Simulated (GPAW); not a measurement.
Consider ZrIr (Pm-3m).

```
Ir Zr
1.0
     3.31800    0.00000    0.00000
     0.00000    3.31800    0.00000
     0.00000    0.00000    3.31800
Ir Zr
1 1
Direct
  0.00000 0.00000 0.00000
  0.50000 0.50000 0.50000
```

Absorber: atom 2, with 8 Ir at 2.87 Å and 6 Zr at 3.32 Å (cube and octahedron, as in bcc, site symmetry m-3m). Method: GPAW, LDA, excited-electron core hole (neutral cell), 8-atom cell with 5.7 Å between holes, 6×6×6 k points, dipole transitions, Gaussian full width 1.57 eV up to 4 eV, rising linearly to 3.5 eV at 25 eV, without spin-orbit coupling.

**Question.** Predict the near-edge structure at the Zr L₃ edge.

Main maxima up to 30 eV above the zero (height): 0.6 eV (3.30), 3.0 eV (2.75), 11.2 eV (0.75) and 18.4 eV (0.64). At an L edge the dipole rule selects empty d (and weakly s) states on the absorber, and the strong line at the onset measures the empty part of its d band. 

The Zr L₃ spectrum (energy from the lowest empty level; intensity scaled to a mean of 1 over the first 20 eV):

```
E (eV)  intensity
  -2.0       0.01
  -1.4       0.09
  -0.8       0.58
  -0.2       1.87
   0.4       3.16
   1.0       3.04
   1.6       2.21
   2.2       2.17
   2.8       2.70
   3.4       2.50
   4.0       1.59
   4.6       0.98
   5.2       0.78
   5.8       0.66
   6.4       0.58
   7.0       0.56
   7.6       0.56
   8.2       0.57
   8.8       0.56
   9.4       0.57
  10.0       0.62
  10.6       0.71
  11.2       0.75
  11.8       0.72
  12.4       0.65
  13.0       0.58
  13.6       0.53
  14.2       0.49
  14.8       0.46
  15.4       0.45
  16.0       0.45
  16.6       0.48
  17.2       0.55
  17.8       0.62
  18.4       0.64
  19.0       0.61
  19.6       0.54
  20.2       0.48
  20.8       0.47
  21.4       0.47
  22.0       0.49
  22.6       0.50
  23.2       0.51
  23.8       0.52
  24.4       0.53
  25.0       0.56
  25.6       0.57
  26.2       0.57
  26.8       0.55
  27.4       0.53
  28.0       0.52
  28.6       0.54
  29.2       0.56
  29.8       0.59
  30.4       0.60
  31.0       0.59
  31.6       0.57
```

Only the L₃ part is meant: spin–orbit coupling of the core level isn't computed and the L₂ copy isn't added. The script folds with a Gaussian, whereas the core hole's own line is a Lorentzian, so the onset is too steep and the first peak too high. The holes are only 5.7 Å apart, so the shape is probably not converged with cell size; no larger cell was run here. The structure is a published determination, not relaxed.

What the underlying runs cost (GPAW, LDA, ZrIr, cutoff 430 eV), all on 4 MPI ranks of Intel Xeon 6975P-C (Granite Rapids), shared host:

| run | atoms | k-mesh | spectrum's k-mesh | empty bands | core hole | wall time |
| --- | --- | --- | --- | --- | --- | --- |
| SCF | 2 | 8×8×8 | – | – | – | 3.7 s |
| core-level spectrum | 8 | 5×5×5 | 6×6×6 | 130 | XCH | 91 s |

[Banner, clock and machine lines of the logs are left out without a mark of their own.]

[Logs are printed without paths, hosts, clocks, repeated set-up lines and the standing remarks that a program may print on its own settings, such as how far it seeks lower states.]

[Hosts, paths, dates, database ids (printed as entryN), source tags and the programs' standing remarks are cut or masked in the printed files.]

[Lists of maxima count a maximum above −3 eV only where it reaches 4 % of the highest in the window and stands out from its surroundings by 2 % of it (1.5 % where it reaches 55 %); shoulders and weaker maxima are passed over, and of the rest the first, up to two pre-edge ones and the few strongest are named.]
